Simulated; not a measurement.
# Bilayer T-PbI2: surface electronic structure, part 3 of 4

Aim: the bands that angle-resolved photoemission would see on bilayer T-PbI2, and the vacuum level. Spin–orbit coupling is left out of the bands unless a step names it.

DFT, PBEsol, plane-wave PAW, default files, scalar-relativistic.

So far, gap on the k-mesh (eV): step 2 (relaxing the atoms) 2.22; step 3 (bands by layer) 2.22.

### 4. Field of 0.05 V/Å

A field of 0.05 V/Å is put across the sheets, as a gate would, with the atoms held; the dipole correction keeps the images out.

The input, input.yaml:

```yaml
crystal:
  lattice:
    - [4.5549999999, 0.0, 0.0]
    - [-2.2774999999, 3.9447457141, 0.0]
    - [0.0, 0.0, 25.67481]
  atoms:
    - { symbol: I, position: [0.3333333333, 0.6666666667, 0.6998438767] }
    - { symbol: Pb, position: [0.0, 0.0, 0.6283466554] }
    - { symbol: I, position: [0.6666666667, 0.3333333333, 0.5571804308] }
    - { symbol: I, position: [0.3333333333, 0.6666666667, 0.4428195692] }
    - { symbol: Pb, position: [0.0, 0.0, 0.3716533446] }
    - { symbol: I, position: [0.6666666667, 0.3333333333, 0.3001561233] }
kpoints:
  mp_grid: { grid: [6, 6, 1] }
  band_path:
    path:
      - [0.3333333333333, 0.3333333333333, 0.0]
      - [0.0, 0.0, 0.0]
      - [0.5, 0.0, 0.0]
      - [0.3333333333333, 0.3333333333333, 0.0]
    npoints: 16
scf:
  occupations: { method: fermi_dirac, width: 0.02 }
  n_extra_bands: 14
hamiltonian:
  xc: pbesol
  pseudopotentials: { kind: paw }
output:
  forces: true
  write_potential: true
  volumetric_format: []
  fatbands: true
efield:
  axis: 3
  dipole_correction: true
  amplitude: 0.05
```

On the command line:

```bash
> dft run input.yaml --threads 4 --pin off --max-ram 11264MiB --backend cpu --events-out ev --progress --plain --runs-dir out
```

Numbers of over 12 decimals in the logs are rounded to 6 here.

The program printed:

```text
[...]
Crystal: 6 atoms, lattice volume = 461.333 Å³
Basis set: ecut = 420 eV, 9043 PW (Γ), exchange–correlation on 64×64×360 points (8 copies of the dense FFT grid, shifted against one another)
Bands: 62, of which v1, the nominal top of the filled ones, is band 48 counted from 1 (47 counted from 0)
Symmetry: 6 space group operations
k-points: 7 of 36 (time reversal used)
[...]
SCF iter   1: F=—  HF=-53242.970514 eV  |F-HF|=—  |Δ(HF+E_count)|=         —  Δρ=1.01e-2  dr2=1.18e0  ethr=1.26e-3  p=0.061 e·Å  D=2.39e-2 V/Å  ΔV_dip=-0.61 eV  dr2_dipole=2.95e-4  V_vac-E_F(+/−)=5.35/4.84 eV  ⟨swp⟩=3.6  Hψ=2777  notcnv=0
efield: sawtooth ramp at fractional position 0.9500 (placed from the atoms, in the widest stretch of the axis that holds none; the zero of the levels goes with the place), width 0.1000; the density the first Hamiltonian is built on has a dipole p = 0.061 e·Å; the dipole correction subtracts the counter field D = 2.39e-2 V/Å, which shifts the + side's vacuum level by -0.61 eV against the − side's; the planar-averaged density in the ramp window peaks in size at 1.4e-5 e/Å³
[...]
SCF iter   2: F=—  HF=-53242.666594 eV  |F-HF|=—  |Δ(HF+E_count)|=   3.04e-1  Δρ=4.40e-3  dr2=1.11e-1  ethr=1.23e-3  p=0.050 e·Å  D=1.96e-2 V/Å  ΔV_dip=-0.50 eV  dr2_dipole=4.48e-4  V_vac-E_F(+/−)=5.60/4.98 eV  ⟨swp⟩=4.1  Hψ=731  notcnv=0
[...]
SCF iter  10: F=-53242.652526 eV  HF=-53242.652526 eV  |F-HF|=1.08e-8  |Δ(HF+E_count)|=   2.47e-7  Δρ=1.93e-6  dr2=4.41e-8  ethr=1.04e-10  p=0.055 e·Å  D=2.16e-2 V/Å  ΔV_dip=-0.55 eV  dr2_dipole=4.35e-10  V_vac-E_F(+/−)=5.36/4.79 eV  ⟨swp⟩=21.4  Hψ=4024  notcnv=0
SCF 1 converged in 10 iterations: F = -53242.652526 eV  dr2 = 4.41e-8
[...]
efield: sawtooth ramp at fractional position 0.9500 (kept from the solve that this one continues, or follows in the run), width 0.1000; the density the first Hamiltonian is built on has a dipole p = 0.055 e·Å; the dipole correction subtracts the counter field D = 2.16e-2 V/Å, which shifts the + side's vacuum level by -0.55 eV against the − side's; the planar-averaged density in the ramp window peaks in size at 1.4e-5 e/Å³
[...]
SCF converged after 10 iterations
Free energy (F): -53242.652526 eV
[...]
Internal energy: -53242.652526 eV  (E = F + TS)
E sigma→0 (E₀):  -53242.652526 eV
Fermi energy:    0.978716 eV
Dipole field:    D = 0.021585 V/Å  (p = 0.055032 e·Å, saw-weighted, corrected)
Work function:   not extracted (applied field tilts the vacuum); planar V_es + V_field profile in the machine report
Levels:          The Fermi level and band energies are counted from a zero that moves with the ramp; work functions are not
[...]
--- Forces (eV/Å), atoms counted from 1 ---
  atom   1  I      0.00000000    -0.00000000     0.05309902
  atom   2  Pb     0.00000000     0.00000000     0.07228903
  atom   3  I     -0.00000000     0.00000000     0.01529279
  atom   4  I      0.00000000    -0.00000000    -0.03209935
  atom   5  Pb    -0.00000000     0.00000000    -0.03714566
  atom   6  I      0.00000000     0.00000000    -0.07142369
  max |Σ_I F_I| component: 1.21e-5 eV/Å
--- Band table (eV; the first three rows and the last of 7) ---
  k-point 0: bands = [... 44 lower, -0.8683, -0.8362, -0.8362, -0.1339, 2.0796, 2.2540, 3.0744, 3.0744, ... 10 higher]
  k-point 1: bands = [... 44 lower, -0.8062, -0.7781, -0.3689, -0.1833, 2.5902, 2.8212, 3.2027, 3.3282, ... 10 higher]
  k-point 2: bands = [... 44 lower, -1.0908, -0.8241, -0.6528, -0.3840, 2.7942, 3.1066, 3.6387, 3.8302, ... 10 higher]
  k-point 6: bands = [... 44 lower, -0.9191, -0.9106, -0.6571, -0.1730, 3.4886, 3.4956, 4.0833, 4.0902, ... 10 higher]
```

Elapsed: 55 s, on 4 threads of Arm Neoverse V1, shared host; peak memory 1.4 GiB.

This step gave:

```yaml
free_energy: -53242.6525 eV
fermi_energy: 0.9787 eV
symmetry_operations: 6
gap_on_the_k_mesh: 2.214 eV
gap_on_the_path: 2.210 eV
least_direct_gap_on_the_path: 2.214 eV
valence_top_on_path: 0.0033 eV
dipole_of_the_cell_along_the_normal: 0.055 e*A
```

Electronic bands along the path, in eV, zero at the valence-band maximum; v1 is the highest filled band, c1 the lowest empty one:

```
  point     v4     v3     v2     v1    c1    c2    c3    c4
      K  -0.79  -0.78  -0.52  -0.04  3.62  3.63  4.22  4.22
halfway  -0.94  -0.57  -0.19  -0.14  3.23  3.45  3.48  3.69
      Γ  -0.73  -0.70  -0.70   0.00  2.21  2.39  3.21  3.21
halfway  -0.68  -0.66  -0.46  -0.07  2.83  3.17  3.65  3.77
      M  -1.03  -0.73  -0.66  -0.41  2.98  3.26  3.83  3.96
halfway  -1.03  -0.76  -0.34  -0.28  3.48  3.55  3.92  3.96
      K  -0.79  -0.78  -0.52  -0.04  3.62  3.63  4.22  4.22
```

Side by side:

```
              quantity  this run  base run  difference
gap on the k-mesh (eV)    2.2136    2.2186    -0.00501
```

The path shows a nearly direct (within 0.01 eV) gap of 2.21 eV (valence top between K and Γ, conduction bottom at Γ).

### 5. Field of 0.1 V/Å

A field of 0.1 V/Å is put across the sheets, as a gate would, with the atoms held; the dipole correction keeps the images out.

Changes to input.yaml since step 4:

```diff
@@ -35,2 +35,2 @@
   dipole_correction: true
-  amplitude: 0.05
+  amplitude: 0.1
```

The program printed:

```text
[...]
Crystal: 6 atoms, lattice volume = 461.333 Å³
Basis set: ecut = 420 eV, 9043 PW (Γ), exchange–correlation on 64×64×360 points (8 copies of the dense FFT grid, shifted against one another)
Bands: 62, of which v1, the nominal top of the filled ones, is band 48 counted from 1 (47 counted from 0)
Symmetry: 6 space group operations
k-points: 7 of 36 (time reversal used)
[...]
SCF iter  10: F=-53242.656656 eV  HF=-53242.656656 eV  |F-HF|=6.69e-10  |Δ(HF+E_count)|=   2.67e-7  Δρ=2.58e-6  dr2=6.29e-8  ethr=1.04e-10  p=0.110 e·Å  D=4.32e-2 V/Å  ΔV_dip=-1.11 eV  dr2_dipole=5.84e-10  V_vac-E_F(+/−)=5.63/4.49 eV  ⟨swp⟩=21.4  Hψ=3862  notcnv=0
SCF 1 converged in 10 iterations: F = -53242.656656 eV  dr2 = 6.29e-8
[...]
SCF converged after 10 iterations
Free energy (F): -53242.656656 eV
[...]
Internal energy: -53242.656656 eV  (E = F + TS)
E sigma→0 (E₀):  -53242.656656 eV
Fermi energy:    0.974798 eV
Dipole field:    D = 0.043185 V/Å  (p = 0.110099 e·Å, saw-weighted, corrected)
Work function:   not extracted (applied field tilts the vacuum); planar V_es + V_field profile in the machine report
[...]
--- Forces (eV/Å), atoms counted from 1 ---
  atom   1  I      0.00000000    -0.00000000     0.04425795
  atom   2  Pb     0.00000000     0.00000000     0.08990721
  atom   3  I      0.00000000     0.00000000     0.00661134
  atom   4  I      0.00000000    -0.00000000    -0.04019621
  atom   5  Pb    -0.00000000    -0.00000000    -0.01955710
  atom   6  I     -0.00000000     0.00000000    -0.08098465
  max |Σ_I F_I| component: 3.85e-5 eV/Å
--- Band table (eV; the first three rows and the last of 7) ---
  k-point 0: bands = [... 44 lower, -0.8594, -0.8204, -0.8204, -0.1326, 2.0673, 2.2659, 3.0618, 3.0618, ... 10 higher]
  k-point 1: bands = [... 44 lower, -0.8057, -0.7672, -0.3770, -0.1740, 2.5805, 2.8298, 3.1953, 3.3169, ... 10 higher]
  k-point 2: bands = [... 44 lower, -1.0907, -0.8162, -0.6540, -0.3793, 2.7867, 3.1133, 3.6306, 3.8249, ... 10 higher]
  k-point 6: bands = [... 44 lower, -0.9200, -0.9030, -0.6619, -0.1686, 3.4809, 3.4947, 4.0836, 4.0972, ... 10 higher]
```

Elapsed: 55 s, on 4 threads; peak memory 1.4 GiB; 3.6 min of CPU time.

This step gave:

```
free energy                         : -53242.6567 eV
Fermi energy                        : 0.9748 eV
gap on the k-mesh                   : 2.200 eV
gap on the path                     : 2.196 eV
least direct gap on the path        : 2.200 eV
valence top on path                 : 0.0036 eV
dipole of the cell along the normal : 0.11 e*A
```

The electronic bands at the labelled points (eV, zero at the valence-band maximum; v1 is the highest filled band, c1 the lowest empty one):

```
  point     v4     v3     v2     v1    c1    c2    c3    c4
      K  -0.79  -0.77  -0.53  -0.04  3.61  3.63  4.22  4.23
halfway  -0.94  -0.57  -0.22  -0.11  3.23  3.44  3.50  3.69
      Γ  -0.73  -0.69  -0.69   0.00  2.20  2.40  3.19  3.19
halfway  -0.68  -0.65  -0.47  -0.07  2.82  3.17  3.64  3.76
      M  -1.04  -0.73  -0.66  -0.40  2.97  3.26  3.83  3.96
halfway  -1.03  -0.76  -0.36  -0.27  3.46  3.56  3.90  3.97
      K  -0.79  -0.77  -0.53  -0.04  3.61  3.63  4.22  4.23
```

Side by side:

```
              quantity  this run  base run  difference
gap on the k-mesh (eV)    2.1998    2.2186     -0.0188
```

Between step 4 and this run (field along the normal (V/Å) 0.1) the value for the gap on the k-mesh moves from 2.21 eV to 2.20 eV.

### 6. Field of 0.2 V/Å

A field of 0.2 V/Å is put across the sheets, as a gate would, with the atoms held; the dipole correction keeps the images out.

Changes to input.yaml since step 5:

```diff
@@ -35,2 +35,2 @@
   dipole_correction: true
-  amplitude: 0.1
+  amplitude: 0.2
```

The program printed:

```text
[...]
Crystal: 6 atoms, lattice volume = 461.333 Å³
Basis set: ecut = 420 eV, 9043 PW (Γ), exchange–correlation on 64×64×360 points (8 copies of the dense FFT grid, shifted against one another)
Bands: 62, of which v1, the nominal top of the filled ones, is band 48 counted from 1 (47 counted from 0)
Symmetry: 6 space group operations
k-points: 7 of 36 (time reversal used)
[...]
SCF iter  10: F=-53242.673178 eV  HF=-53242.673178 eV  |F-HF|=1.38e-8  |Δ(HF+E_count)|=   2.45e-7  Δρ=2.60e-6  dr2=5.97e-8  ethr=1.04e-10  p=0.220 e·Å  D=8.64e-2 V/Å  ΔV_dip=-2.22 eV  dr2_dipole=9.59e-10  V_vac-E_F(+/−)=6.18/3.90 eV  ⟨swp⟩=22.3  Hψ=3968  notcnv=0
SCF 1 converged in 10 iterations: F = -53242.673178 eV  dr2 = 5.97e-8
[...]
SCF converged after 10 iterations
Free energy (F): -53242.673178 eV
[...]
Internal energy: -53242.673178 eV  (E = F + TS)
E sigma→0 (E₀):  -53242.673178 eV
Fermi energy:    0.965642 eV
Dipole field:    D = 0.086393 V/Å  (p = 0.220257 e·Å, saw-weighted, corrected)
Work function:   not extracted (applied field tilts the vacuum); planar V_es + V_field profile in the machine report
[...]
--- Forces (eV/Å), atoms counted from 1 ---
  atom   1  I      0.00000000    -0.00000000     0.02723418
  atom   2  Pb     0.00000000    -0.00000000     0.12522928
  atom   3  I     -0.00000000     0.00000000    -0.01135024
  atom   4  I      0.00000000    -0.00000000    -0.05574371
  atom   5  Pb     0.00000000    -0.00000000     0.01545737
  atom   6  I     -0.00000000     0.00000000    -0.10074757
  max |Σ_I F_I| component: 7.93e-5 eV/Å
--- Band table (eV; the first three rows and the last of 7) ---
  k-point 0: bands = [... 44 lower, -0.8289, -0.7740, -0.7740, -0.1271, 2.0281, 2.3028, 3.0225, 3.0225, ... 10 higher]
  k-point 1: bands = [... 44 lower, -0.8039, -0.7315, -0.4033, -0.1426, 2.5472, 2.8582, 3.1691, 3.2800, ... 10 higher]
  k-point 2: bands = [... 44 lower, -1.0909, -0.7884, -0.6577, -0.3614, 2.7593, 3.1373, 3.6016, 3.8049, ... 10 higher]
  k-point 6: bands = [... 44 lower, -0.9155, -0.8818, -0.6801, -0.1518, 3.4580, 3.4843, 4.0915, 4.1173, ... 10 higher]
```

The job ended after 55 s (4 threads; peak memory 1.4 GiB).

Numbers from this step:

| Quantity | Value |
| --- | --- |
| free energy | -53242.6732 eV |
| Fermi energy | 0.9656 eV |
| gap on the k-mesh | 2.155 eV |
| gap on the path | 2.148 eV |
| least direct gap on the path | 2.155 eV |
| valence top on path | 0.0067 eV |
| dipole of the cell along the normal | 0.22 e*A |

The electronic bands at the labelled points (eV, zero at the valence-band maximum; v1 is the highest filled band, c1 the lowest empty one):

```
  point     v4     v3     v2     v1    c1    c2    c3    c4
      K  -0.79  -0.76  -0.55  -0.03  3.58  3.61  4.22  4.24
halfway  -0.93  -0.57  -0.27  -0.07  3.19  3.40  3.53  3.68
      Γ  -0.70  -0.65  -0.65   0.00  2.15  2.43  3.15  3.15
halfway  -0.68  -0.62  -0.49  -0.06  2.79  3.19  3.60  3.72
      M  -1.07  -0.71  -0.66  -0.40  2.94  3.28  3.80  3.94
halfway  -1.02  -0.75  -0.40  -0.23  3.42  3.56  3.87  4.00
      K  -0.79  -0.76  -0.55  -0.03  3.58  3.61  4.22  4.24
```

The two runs compared:

```
              quantity  this run  base run  difference
gap on the k-mesh (eV)    2.1552    2.2186     -0.0634
```

The two runs differ clearly in the gap on the k-mesh: 2.16 eV against 2.22 eV.

### 7. Field of 0.3 V/Å

A field of 0.3 V/Å is put across the sheets, as a gate would, with the atoms held; the dipole correction keeps the images out.

Changes to input.yaml since step 6:

```diff
@@ -35,2 +35,2 @@
   dipole_correction: true
-  amplitude: 0.2
+  amplitude: 0.3
```

The program printed:

```text
[...]
Crystal: 6 atoms, lattice volume = 461.333 Å³
Basis set: ecut = 420 eV, 9043 PW (Γ), exchange–correlation on 64×64×360 points (8 copies of the dense FFT grid, shifted against one another)
Bands: 62, of which v1, the nominal top of the filled ones, is band 48 counted from 1 (47 counted from 0)
Symmetry: 6 space group operations
k-points: 7 of 36 (time reversal used)
[...]
SCF iter  10: F=-53242.700721 eV  HF=-53242.700721 eV  |F-HF|=1.81e-8  |Δ(HF+E_count)|=   2.26e-7  Δρ=2.31e-6  dr2=4.88e-8  ethr=1.04e-10  p=0.331 e·Å  D=1.30e-1 V/Å  ΔV_dip=-3.33 eV  dr2_dipole=1.82e-9  V_vac-E_F(+/−)=6.72/3.31 eV  ⟨swp⟩=22.7  Hψ=4052  notcnv=0
SCF 1 converged in 10 iterations: F = -53242.700721 eV  dr2 = 4.88e-8
[...]
SCF converged after 10 iterations
Free energy (F): -53242.700721 eV
[...]
Internal energy: -53242.700721 eV  (E = F + TS)
E sigma→0 (E₀):  -53242.700721 eV
Fermi energy:    0.959459 eV
Dipole field:    D = 0.129621 V/Å  (p = 0.330468 e·Å, saw-weighted, corrected)
Work function:   not extracted (applied field tilts the vacuum); planar V_es + V_field profile in the machine report
[...]
--- Forces (eV/Å), atoms counted from 1 ---
  atom   1  I      0.00000000    -0.00000000     0.01118432
  atom   2  Pb     0.00000000     0.00000000     0.16057045
  atom   3  I      0.00000000     0.00000000    -0.03008345
  atom   4  I     -0.00000000    -0.00000000    -0.07043477
  atom   5  Pb     0.00000000    -0.00000000     0.05034117
  atom   6  I     -0.00000000     0.00000000    -0.12145604
  max |Σ_I F_I| component: 1.22e-4 eV/Å
--- Band table (eV; the first three rows and the last of 7) ---
  k-point 0: bands = [... 44 lower, -0.7886, -0.7195, -0.7195, -0.1179, 1.9798, 2.3476, 2.9743, 2.9743, ... 10 higher]
  k-point 1: bands = [... 44 lower, -0.8015, -0.6860, -0.4348, -0.1020, 2.5028, 2.8932, 3.1338, 3.2334, ... 10 higher]
  k-point 2: bands = [... 44 lower, -1.0930, -0.7501, -0.6602, -0.3346, 2.7203, 3.1706, 3.5615, 3.7745, ... 10 higher]
  k-point 6: bands = [... 44 lower, -0.9033, -0.8533, -0.7079, -0.1261, 3.4266, 3.4632, 4.1029, 4.1084, ... 10 higher]
```

Elapsed: 55 s, on 4 threads; peak memory 1.4 GiB; 3.5 min of CPU time.

This step gave:

| Property | Result |
| --- | --- |
| free energy | -53242.7007 eV |
| Fermi energy | 0.9595 eV |
| gap on the k-mesh | 2.082 eV |
| gap on the path | 2.079 eV |
| least direct gap on the path | 2.098 eV |
| valence top on path | 0.0032 eV |
| dipole of the cell along the normal | 0.331 e*A |

(Part 3 of 4 ends here.)

[Logs are printed without paths, hosts, clocks, repeated set-up lines and the standing remarks that a program may print on its own settings, such as how far it seeks lower states.]

[Hosts, paths, dates, database ids (printed as entryN), source tags and the programs' standing remarks are cut or masked in the printed files.]

[Maps of the electrostatic potential energy from the program leave out the sawtooth potential of an applied field or a dipole correction, so their vacuum need not be flat; work functions include it.]
